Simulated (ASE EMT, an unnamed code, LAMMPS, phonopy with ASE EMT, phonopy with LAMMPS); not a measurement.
## AlCu (Pm-3m): interatomic potentials against DFT phonons

How near do fitted potentials come to DFT for the vibrations of AlCu (Pm-3m)?

Main program and level: unnamed code; DFT LDA, scalar-relativistic, plane waves, PAW (first level).

## Step 1: The starting structure

Symmetry: Pm-3m, No. 221, cubic system. Conventional cell: a = 2.998 Å, b = 2.998 Å, c = 2.998 Å, α = 90.00°, β = 90.00°, γ = 90.00°. Nearest to Al lie 8 Cu at 2.60 Å. Nearest to Cu lie 8 Al at 2.60 Å. Farther neighbours are not listed.

## Step 2: A first look

A cheap run with smearing and empty bands tells whether the crystal has a gap, which sets the smearing width and the k meshes later on.

Contents of input.yaml:

```yaml
crystal:
  lattice:
    - [2.997509, 0.0, 0.0]
    - [0.0, 2.997509, 0.0]
    - [0.0, 0.0, 2.997509]
  atoms:
    - { symbol: Al, position: [0.0, 0.0, 0.0] }
    - { symbol: Cu, position: [0.5, 0.5, 0.5] }
kpoints:
  mp_grid: { grid: [6, 6, 6] }
hamiltonian:
  xc: lda
scf:
  occupations: { method: gaussian, width: 0.1 }
output:
  forces: true
  stress: true
  eigenvalues: true
```

The run is started by

```
$ dft run input.yaml --threads 2 --pin off --max-ram 5120MiB --backend cpu --events-out ev --progress --plain --runs-dir out
```

Numbers of over 12 decimals in the logs are rounded to 6 here.

What it wrote:

```text
Engine: dft, aarch64-unknown-linux-gnu
Pseudopotentials: kind: paw
Pseudopotential: Al, paw, valence charge 3, recommended cutoff 420 eV (normal), Al.paw
Pseudopotential: Cu, paw, valence charge 19, recommended cutoff 420 eV (normal), Cu.paw
Functional definition: SPW92
  exchange = slater_x
  correlation = pw_c
Crystal: 2 atoms, lattice volume = 26.933 Å³
Basis set: ecut = 420 eV, 515 PW (Γ)
Bands: 15, of which v1, the nominal top of the filled ones, is band 11 counted from 1 (10 counted from 0)
Symmetry: 48 space group operations
Space group: Pm-3m (ITA 221), of the structure as read, at distance tolerance 3.0e-5 Å
k-points: 20 of 216
Non-local potential: Al, projectors of the file, l = 0: 2, l = 1: 2, l = 2: 1
Non-local potential: Cu, projectors of the file, l = 0: 3, l = 1: 2, l = 2: 3, l = 3: 1
PAW form: soft (Blöchl's): semilocal exchange-correlation on the pseudo side does not see the compensation charge
[...]
E_ewald      = -2741.138471
  E_core_change = 0.505377  (= ΣΔE_core)
  E_smearing   = -0.007088  (= −TS)
  E_closure    = -0.000000  (closes the sum)
  Σ components = -7068.885008   (vs F -7068.885008, Δ=0.00e0)
--- Forces (eV/Å), atoms counted from 1 ---
  atom   1  Al    -0.00000000    -0.00000000    -0.00000000
  atom   2  Cu     0.00000000    -0.00000000    -0.00000000
  max |Σ_I F_I| component: 5.04e-29 eV/Å
--- Stress (GPa, compression-positive) ---
       -7.727831      -0.000000       0.000000
        0.000000      -7.727831       0.000000
        0.000000       0.000000      -7.727831
  P = ⅓ Tr σ = -7.7278 GPa (-77.278 kbar)
--- Band table (eV; the first three rows and the last of 20) ---
  k-point 0: bands = [... 7 lower, 8.8968, 8.8968, 8.8968, 16.5403, 16.5403, 16.5403, 19.1455, 19.1455]
  k-point 1: bands = [... 7 lower, 8.7773, 8.7773, 8.9102, 13.3877, 17.0948, 17.0948, 19.3033, 21.1336]
  k-point 2: bands = [... 7 lower, 8.5583, 8.5583, 8.9373, 10.3799, 18.6284, 18.6284, 19.7136, 22.5486]
  k-point 19: bands = [... 7 lower, 9.3033, 9.3033, 13.5142, 13.5142, 13.5142, 14.4336, 15.0026, 15.0026]
[key lines of the parts left out:]
SCF converged after 6 iterations
Free energy (F): -7068.885008 eV
Fermi energy:    12.792204 eV
```

The job ended after 0.42 s (2 threads of Arm Neoverse V2, shared host; peak memory 0.25 GiB; 0.69 s of CPU time).

Worked out from the results:

```
pressure          : -7.728 GPa
volume per atom   : 13.47 Å³
gap on the k-mesh : 0 eV
```

No gap opens on this mesh, so smearing is kept; the start stands at -7.7 GPa.

## Step 3: Relaxation

Harmonic phonons need atoms free of forces, and the cell at zero pressure is wanted, so the reference level first brings cell and atoms to rest.

input.yaml, the sections that differ from step 2:

```yaml
kpoints:
  mp_grid: { grid: [12, 12, 12] }
relax:
  adjacent_minimum: "off"
  f_tol: 0.005
  max_steps: 80
  cell: { stress_tol: 0.05 }
# crystal, hamiltonian, scf, output: as in step 2
```

What it wrote:

```text
[...]
Crystal: 2 atoms, lattice volume = 26.933 Å³
Basis set: ecut = 420 eV, 515 PW (Γ)
Bands: 15, of which v1, the nominal top of the filled ones, is band 11 counted from 1 (10 counted from 0)
Symmetry: 48 space group operations
[...]
k-points: 84 of 1728
[...]
SCF iter   1: F=—  HF=-7068.886625 eV  |F-HF|=—  |Δ(HF+E_count)|=         —  Δρ=1.57e-2  dr2=2.72e-2  ethr=1.77e-3  ⟨swp⟩=4.4  Hψ=5713  notcnv=0
[...]
SCF iter   6: F=-7068.879812 eV  HF=-7068.879812 eV  |F-HF|=3.18e-10  |Δ(HF+E_count)|=   1.22e-8  Δρ=2.94e-6  dr2=1.03e-9  ethr=4.55e-10  ⟨swp⟩=4.7  Hψ=4629  notcnv=0
SCF 1 converged in 6 iterations: F = -7068.879812 eV  dr2 = 1.03e-9
[...]
relax step   1: F+E_penalty+E_count = -7068.87981225 eV  Δ(F+E_penalty+E_count) = +0.000e0 eV  max|allowed force component| = 1.062e-29 eV/Å  Δτ_max = 0.0000 Å  P = -8.714 GPa  Ω = 26.933 Å³  (6 SCF iters, dr2 threshold 1.00e-7 eV, accepted)
[...]
relax step   2: F+E_penalty+E_count = -7068.93261253 eV  Δ(F+E_penalty+E_count) = -5.280e-2 eV  max|allowed force component| = 1.663e-29 eV/Å  Δτ_max = 0.0000 Å  P = -2.930 GPa  Ω = 25.533 Å³  energy of the carried Pulay correction = +6.674e-4 eV  (6 SCF iters, dr2 threshold 2.00e-7 eV, accepted)
[...]
relax step   4: F+E_penalty+E_count = -7068.93817909 eV  Δ(F+E_penalty+E_count) = -9.586e-5 eV  max|allowed force component| = 7.428e-30 eV/Å  Δτ_max = 0.0000 Å  P = +0.003 GPa  Ω = 24.968 Å³  energy of the carried Pulay correction = +9.473e-4 eV  (6 SCF iters, dr2 threshold 2.00e-7 eV, accepted)
[...]
relax step   5: F+E_penalty+E_count = -7068.93740031 eV  Δ(F+E_penalty+E_count) = +7.788e-4 eV  max|allowed force component| = 3.205e-30 eV/Å  Δτ_max = 0.0000 Å  P = -0.020 GPa  Ω = 24.968 Å³  stress off target by 2.00e-2 GPa  SCF on the basis re-selected at this cell (its energy is not comparable with the rows above)  (6 SCF iters)
basis re-selected at this cell: Δ(F+E_penalty+E_count) = +7.788e-4 eV, ΔP = -0.023 GPa vs the last step (what re-selecting the basis moved, of the pressure what is left beyond the Pulay correction that the steps carried, after the strain that the cell walked since its last selection, with what the two solves' SCF thresholds leave and, on support functions, any second-order correction that the steps lacked; it is no measure of the basis error at this ecutwfc). The dense FFT grid was sized anew with the basis: this SCF ran on 20×20×20 points, the steps before it on 24×24×24, so part of this shift can come from that change (see relax.cell in the input reference). [rest of the remark cut]
SCF converged after 6 iterations
Free energy (F): -7068.937400 eV
[...]
Internal energy: -7068.934763 eV  (E = F + TS)
E sigma→0 (E₀):  -7068.936082 eV
Entropy (-TS):   -0.002637 eV (-1.319 meV/atom)
Fermi energy:    14.027063 eV
[...]
--- Stress (GPa, compression-positive) ---
       -0.020023      -0.000000      -0.000000
       -0.000000      -0.020023      -0.000000
       -0.000000      -0.000000      -0.020023
  P = ⅓ Tr σ = -0.0200 GPa (-0.200 kbar)
--- Band table (eV; the first three rows and the last of 84) ---
  k-point 0: bands = [... 7 lower, 9.8734, 9.8734, 9.8734, 18.0123, 18.0123, 18.0123, 20.5331, 20.5331]
  k-point 1: bands = [... 7 lower, 9.8370, 9.8370, 9.8775, 16.6961, 18.1613, 18.1613, 20.5698, 21.6353]
  k-point 2: bands = [... 7 lower, 9.7406, 9.7406, 9.8887, 14.7042, 18.5964, 18.5964, 20.6779, 22.8647]
  k-point 83: bands = [... 7 lower, 10.3335, 10.3335, 14.6223, 14.6223, 14.6223, 16.2644, 16.4443, 16.4443]
--- Relaxed structure (4 steps of the walk, 4 accepted, 1 SCFs on fresh bases) ---
  F+E_penalty+E_count = -7068.93740031 eV   max|allowed force component| = 3.205e-30 eV/Å   (the final SCF, on the basis selected at the relaxed cell)
  cell:  # Å, volume = 24.9680 Å³
    - [2.922768, 0, 0]
    - [0, 2.922768, 0.0]
    - [0, 0.0, 2.922768]
  atoms:
    - { symbol: Al, position: [0, 0, 0] }
    - { symbol: Cu, position: [0.5, 0.5, 0.5] }
```

Wall time 4.7 s (2 threads); peak memory 0.32 GiB.

The steps of the relaxation:

```
step  energy less that of the first step (eV)  largest force component (eV/Å)  pressure (GPa)  volume (Å³)
   1                                   0.0000                          0.0000           -8.71        26.93
   2                                  -0.0528                          0.0000           -2.93        25.53
   3                                  -0.0583                          0.0000            0.50        24.88
   4                                  -0.0584                          0.0000            0.00        24.97
  5*                                  -0.0576                          0.0000           -0.02        24.97
```

Relaxation steps marked * repeat the geometry before them on a plane-wave basis chosen anew for their cell, so energy and pressure can jump there.

The run keeps the 48 symmetry operations that it works with, so distortions that break them were not tested.

```
conventional cell, symmetrised  before  after  change
                         a (Å)   2.998  2.923  -2.5 %
                         b (Å)   2.998  2.923  -2.5 %
                         c (Å)   2.998  2.923  -2.5 %
              volume (Å³/atom)   13.47  12.48  -7.3 %
```

Final coordinates:

```xyz
2
Lattice="2.9228 0.0000 0.0000 0.0000 2.9228 0.0000 0.0000 0.0000 2.9228" Properties=species:S:1:pos:R:3 pbc="T T T"
Al    0.0000    0.0000    0.0000
Cu    1.4614    1.4614    1.4614
```

Worked out from the results:

```yaml
pressure: -0.02002 GPa
volume_per_atom: 12.48 Å³
```

## Step 4: Tight relaxation

Linear response wants forces and stress near zero, so the relaxation is tightened. Mesh or smearing change with it, which can move the cell a little.

Contents of input.yaml:

```yaml
crystal:
  lattice:
    - [2.9227677523, 0.0, 0.0]
    - [0.0, 2.9227677523, 0.0]
    - [0.0, 0.0, 2.9227677523]
  atoms:
    - { symbol: Al, position: [0.0, 0.0, 0.0] }
    - { symbol: Cu, position: [0.5, 0.5, 0.5] }
kpoints:
  mp_grid: { grid: [12, 12, 12] }
hamiltonian:
  xc: lda
scf:
  occupations: { method: methfessel_paxton, width: 0.15 }
output:
  forces: true
  stress: true
  eigenvalues: true
  write_density: true
  write_potential: true
  elf: true
  volumetric_format: npy
relax:
  adjacent_minimum: "off"
  f_tol: 0.001
  max_steps: 60
  cell: { stress_tol: 0.01 }
```

What it wrote:

```text
[...]
Crystal: 2 atoms, lattice volume = 24.968 Å³
Basis set: ecut = 420 eV, 461 PW (Γ)
Bands: 15, of which v1, the nominal top of the filled ones, is band 11 counted from 1 (10 counted from 0)
Symmetry: 48 space group operations
[...]
k-points: 84 of 1728
[...]
SCF iter   1: F=—  HF=-7068.944612 eV  |F-HF|=—  |Δ(HF+E_count)|=         —  Δρ=1.82e-2  dr2=3.51e-2  ethr=1.77e-3  ⟨swp⟩=4.2  Hψ=5647  notcnv=0
[...]
SCF iter   6: F=-7068.936181 eV  HF=-7068.936181 eV  |F-HF|=2.85e-9  |Δ(HF+E_count)|=   3.07e-7  S|Δr|=    0.00e0  Δρ=1.02e-5  dr2=1.20e-8  ethr=4.55e-10  ⟨swp⟩=6.2  Hψ=7221  notcnv=0
SCF 1 converged in 6 iterations: F = -7068.936181 eV  dr2 = 1.20e-8
[...]
relax step   1: F+E_penalty+E_count = -7068.93618084 eV  Δ(F+E_penalty+E_count) = +0.000e0 eV  max|allowed force component| = 4.306e-30 eV/Å  Δτ_max = 0.0000 Å  P = -0.040 GPa  Ω = 24.968 Å³  (6 SCF iters, dr2 threshold 1.00e-7 eV, accepted)
[...]
relax step   2: F+E_penalty+E_count = -7068.93618409 eV  Δ(F+E_penalty+E_count) = -3.242e-6 eV  max|allowed force component| = 3.767e-29 eV/Å  Δτ_max = 0.0000 Å  P = -0.016 GPa  Ω = 24.964 Å³  energy of the carried Pulay correction = +2.483e-6 eV  (4 SCF iters, dr2 threshold 3.98e-9 eV, accepted)
[...]
relax step   4: F+E_penalty+E_count = -7068.93618584 eV  Δ(F+E_penalty+E_count) = -2.865e-10 eV  max|allowed force component| = 4.421e-30 eV/Å  Δτ_max = 0.0000 Å  P = +0.000 GPa  Ω = 24.961 Å³  stress off target by 1.31e-5 GPa  SCF on the basis re-selected at this cell (its energy is not comparable with the rows above)  (5 SCF iters)
basis re-selected at this cell: Δ(F+E_penalty+E_count) = -2.865e-10 eV, ΔP = -0.000 GPa vs the last step (what re-selecting the basis moved, of the pressure what is left beyond the Pulay correction that the steps carried, after the strain that the cell walked since its last selection, with what the two solves' SCF thresholds leave and, on support functions, any second-order correction that the steps lacked; it is no  [...]
SCF converged after 5 iterations
Stability not checked: this state was not tested for a lower state beside it, because cold or Methfessel-Paxton smearing, or corrected tetrahedra, fill the levels in a way that the test cannot read (fill_not_monotonic; see scf.lower_state_search)
Free energy (F): -7068.936186 eV
[...]
Internal energy: -7068.935995 eV  (E = F + TS)
E sigma→0 (E₀):  -7068.936138 eV
Entropy (-TS):   -0.000191 eV (-0.095 meV/atom)
Fermi energy:    14.031733 eV
[...]
--- Stress (GPa, compression-positive) ---
        0.000013       0.000000       0.000000
        0.000000       0.000013       0.000000
        0.000000       0.000000       0.000013
  P = ⅓ Tr σ = 0.0000 GPa (0.000 kbar)
--- Band table (eV; the first three rows and the last of 84) ---
  k-point 0: bands = [... 7 lower, 9.8774, 9.8774, 9.8774, 18.0180, 18.0180, 18.0180, 20.5385, 20.5385]
  k-point 1: bands = [... 7 lower, 9.8409, 9.8409, 9.8814, 16.7015, 18.1671, 18.1671, 20.5752, 21.6411]
  k-point 2: bands = [... 7 lower, 9.7446, 9.7446, 9.8926, 14.7094, 18.6023, 18.6023, 20.6833, 22.8713]
  k-point 83: bands = [... 7 lower, 10.3378, 10.3378, 14.6268, 14.6268, 14.6268, 16.2712, 16.4498, 16.4498]
--- Relaxed structure (3 steps of the walk, 3 accepted, 1 SCFs on fresh bases) ---
[...]
cell:  # Å, volume = 24.9607 Å³
    - [2.922486, 0, 0.0]
    - [0, 2.922486, 0]
    - [0.0, 0, 2.922486]
  atoms:
    - { symbol: Al, position: [0, 0, 0] }
    - { symbol: Cu, position: [0.5, 0.5, 0.5] }
```

Run time: 3.5 s. Hardware: 2 threads; peak memory 0.31 GiB; 6.6 s of CPU time.

Little changed from the start: no atom moved by 0.005 Å and no cell edge by 0.1 %.

Numbers from this step:

```yaml
pressure: 1.31e-5 GPa
```

The pressure is down to 1.3e-5 GPa, small enough for phonons.

## Step 5: Reference phonons by linear response

Linear response needs no supercell and no finite shift, so it serves as the reference.

Contents of input.yaml:

```yaml
crystal:
  lattice:
    - [2.922485852, 0.0, 0.0]
    - [0.0, 2.922485852, 0.0]
    - [0.0, 0.0, 2.922485852]
  atoms:
    - { symbol: Al, position: [0.0, 0.0, 0.0] }
    - { symbol: Cu, position: [0.5, 0.5, 0.5] }
kpoints:
  mp_grid: { grid: [12, 12, 12] }
hamiltonian:
  xc: lda
scf:
  occupations: { method: fermi_dirac, width: 0.1 }
output:
  eigenvalues: true
phonons:
  method: dfpt
  qmesh: [3, 3, 3]
  temperatures: { t_max: 1000, t_step: 50 }
  qpath:
    path:
      - [[0.0, 0.0, 0.0], [0.0, 0.5, 0.0], [0.5, 0.5, 0.0], [0.0, 0.0, 0.0], [0.5, 0.5, 0.5], [0.0, 0.5, 0.0]]
      - [[0.5, 0.5, 0.5], [0.5, 0.5, 0.0]]
    npoints: 12
```

What it wrote:

```text
[...]
Crystal: 2 atoms, lattice volume = 24.961 Å³
Basis set: ecut = 420 eV, 461 PW (Γ), exchange–correlation on 40×40×40 points (8 copies of the dense FFT grid, shifted against one another)
Bands: 15, of which v1, the nominal top of the filled ones, is band 11 counted from 1 (10 counted from 0)
Symmetry: 48 space group operations
k-points: 84 of 1728
[...]
SCF iter   1: F=—  HF=-7068.952650 eV  |F-HF|=—  |Δ(HF+E_count)|=         —  Δρ=1.79e-2  dr2=3.43e-2  ethr=1.77e-3  ⟨swp⟩=4.3  Hψ=5694  notcnv=0
[...]
SCF iter   8: F=-7068.944468 eV  HF=-7068.944468 eV  |F-HF|=5.46e-12  |Δ(HF+E_count)|=  1.09e-11  Δρ=5.88e-8  dr2=2.75e-13  ethr=1.00e-12  ⟨swp⟩=4.9  Hψ=4799  notcnv=0
SCF 1 converged in 8 iterations: F = -7068.944468 eV  dr2 = 2.75e-13
[...]
SCF iter   1: F=—  HF=-7068.944468 eV  |F-HF|=—  |Δ(HF+E_count)|=         —  Δρ=6.35e-8  dr2=4.00e-13  ethr=2.05e-9  ⟨swp⟩=3.7  Hψ=9839  notcnv=0
eigensolver tolerance schedule: the retry pair's looser diagonalisation over-reported the residual by 1127593.68 of it (diagonalisation noise at 2.93 of the residual, at the tolerance the schedule requests for it); recorded, not acted on — ethr = c·dr2/N_el stays at c = 1.0e-1
[...]
SCF iter   6: F=-7068.944468 eV  HF=-7068.944468 eV  |F-HF|=9.09e-13  |Δ(HF+E_count)|=  9.09e-13  Δρ=8.14e-10  dr2=8.63e-17  ethr=1.00e-12  ⟨swp⟩=1.0  Hψ=2856  notcnv=0
SCF 2 converged in 6 iterations: F = -7068.944468 eV  dr2 = 8.63e-17
phonons: the bands overlap, so this run is a metal and interpolates without the dipole-dipole term. If the crystal is really an insulator or semiconductor, its LO-TO splitting is missing
NSCF: frozen V_eff on 84 k-points
[...]
DFPT response loops at q = (0, 0, 0) (fractional): preconditioner auto → Kerker (q_TF=auto, 2.671 Å⁻¹) (partly filled bands, converged f_vac=0.000); β = 1.00, the filter's whole step (`scf.mixing.beta` (0.50) is not read by the response loops under this deck's `scf.mixing.preconditioner`; to damp them name `kerker` or `kerker_dos`, under which they read `scf.mixing.beta`, and type it under 1.00, their step now; both keys bind the ground state too); Broyden in place of MSR1
[...]
SCF converged after 8 iterations
Free energy (F): -7068.944468 eV
[...]
Internal energy: -7068.927540 eV  (E = F + TS)
E sigma→0 (E₀):  -7068.936004 eV
Entropy (-TS):   -0.016928 eV (-8.464 meV/atom)
Fermi energy:    14.021711 eV
[...]
--- Band table (eV; the first three rows and the last of 84) ---
  k-point 0: bands = [... 7 lower, 9.8780, 9.8780, 9.8780, 18.0185, 18.0185, 18.0185, 20.5391, 20.5391]
  k-point 1: bands = [... 7 lower, 9.8416, 9.8416, 9.8821, 16.7020, 18.1676, 18.1676, 20.5758, 21.6417]
  k-point 2: bands = [... 7 lower, 9.7452, 9.7452, 9.8933, 14.7098, 18.6028, 18.6028, 20.6839, 22.8719]
  k-point 83: bands = [... 7 lower, 10.3378, 10.3378, 14.6260, 14.6260, 14.6260, 16.2736, 16.4512, 16.4512]
--- Phonons (Γ-DFPT): 2 representative perturbations + reference (Σ response iterations 7) ---
  ASR residual: 6.947e-5 → 0.000e0 eV/Å²; symmetrization residual: 4.654e-6 eV/Å²
  ASR residual per site (eV/Å²): 2.50e-6 6.95e-5
  Γ frequencies (cm⁻¹): 0.00 0.00 0.00 258.57 258.57 258.57
--- Phonons (arbitrary-q DFPT): 4 irreducible q on the 3×3×3 mesh ---
  q = [0.0000, 0.0000, 0.0000] (star 1, of the zone-centre solve; hermiticity 2.00e-6, symmetrization 8.32e-12): -0.00 -0.00 0.00 258.57 258.57 258.57
  q = [0.0000, 0.0000, 0.3333] (star 6, 4 solved perturbations in 1848 linear systems a pass and spin channel, the states on 588 of 1728 k-point pairs; hermiticity 5.44e-7, symmetrization 4.43e-11): 114.28 114.28 139.91 241.38 241.38 316.91
[...]
q = [0.3333, 0.3333, 0.3333] (star 8, 2 solved perturbations on 936 of 1728 k-point pairs; hermiticity 3.54e-7, symmetrization 1.98e-12): 90.88 90.88 114.16 288.19 288.19 311.88
  sum rule: each row above includes the acoustic sum rule's correction from the zone centre's row sums; it moved no ω² by more than (0.55 cm⁻¹)²
  mesh force constants: q→R imaginary residual 0.00e0; ASR residual 6.947e-5 → 0.000e0 eV/Å²; symmetrization residual 7.105e-15 eV/Å²
  interpolated dispersion: 74 rows × 6 modes
  density of states and harmonic sums: on the 21×21×21 q-mesh, interpolated from the force constants of a 3×3×3 supercell (no non-analytic term)
  largest difference from the sums on the solved wave vectors: F 1.23e-1 eV, S 1.65e-4 and C_V 4.15e-5 eV/K
  zero-point energy: 0.072053 eV/cell   skipped modes (ω ≤ 0): 29, of them read as no rigid motion or as one in doubt: 26 (7.386e-2 modes/cell left out, lowest -38.59 cm⁻¹)   left out of the sums: 1.24e-2 of the cell's modes: C_V's classical limit lies that fraction below 3 k_B per atom; for a crystal, a wire or a layer, F and S can be off by more, and a phonons.interpolated_qmesh denser along its periods is the remedy for the sampling
```

Elapsed: 98 s, on 2 threads; peak memory 1.2 GiB; 3.2 min of CPU time.

Worked out from the results:

- sum-rule residual before enforcement: 6.95e-5 eV/Å²
- lowest frequency on the path: -38.08 cm⁻¹
- share of modes beyond 3i cm⁻¹ on the dense interpolated mesh: 0.0117
- highest optical zone-centre mode (no LO-TO term): 258.6 cm⁻¹
- lowest optical zone-centre mode: 258.6 cm⁻¹
- lowest mode on the q mesh (acoustic ones at the zone centre apart): -10.69 cm⁻¹

Frequencies (cm⁻¹) at each irreducible wavevector; negative means imaginary. Frequencies by wavevector:

```
       q (fractions)  star  mode 1  mode 2  mode 3  mode 4  mode 5  mode 6
               0 0 0     1       0       0       0   258.6   258.6   258.6
          0 0 0.3333     6   114.3   114.3   139.9   241.4   241.4   316.9
     0 0.3333 0.3333    12  -10.69   133.7   144.9   240.9   310.1   313.6
0.3333 0.3333 0.3333     8   90.88   90.88   114.2   288.2   288.2   311.9
```

No LO-TO term; unit eigenvectors of the mass-weighted matrix. Modes at Γ, with each element's share of the kinetic energy:

```
mode  frequency (cm⁻¹)  symmetry  Al %  Cu %
   1               0.0       T1u    30    70
   2               0.0       T1u    30    70
   3               0.0       T1u    30    70
   4             258.6       T1u    70    30
   5             258.6       T1u    70    30
   6             258.6       T1u    70    30
```

Displacements in mode 6 (258.6 cm⁻¹), the largest set to 1:
```
Al1  0.00 -0.05  1.00
Cu2  0.00  0.02 -0.42
```

The lowest mode on the 3×3×3 mesh, acoustic ones at Γ apart, is imaginary, 11i cm⁻¹.

(Continued in part 2 of 6.)

[Host names and launcher messages were left out of these logs when they were recorded.]

[Logs are printed without paths, hosts, clocks, repeated set-up lines and the standing remarks that a program may print on its own settings, such as how far it seeks lower states.]

[Hosts, paths, dates, database ids (printed as entryN), source tags and the programs' standing remarks are cut or masked in the printed files.]
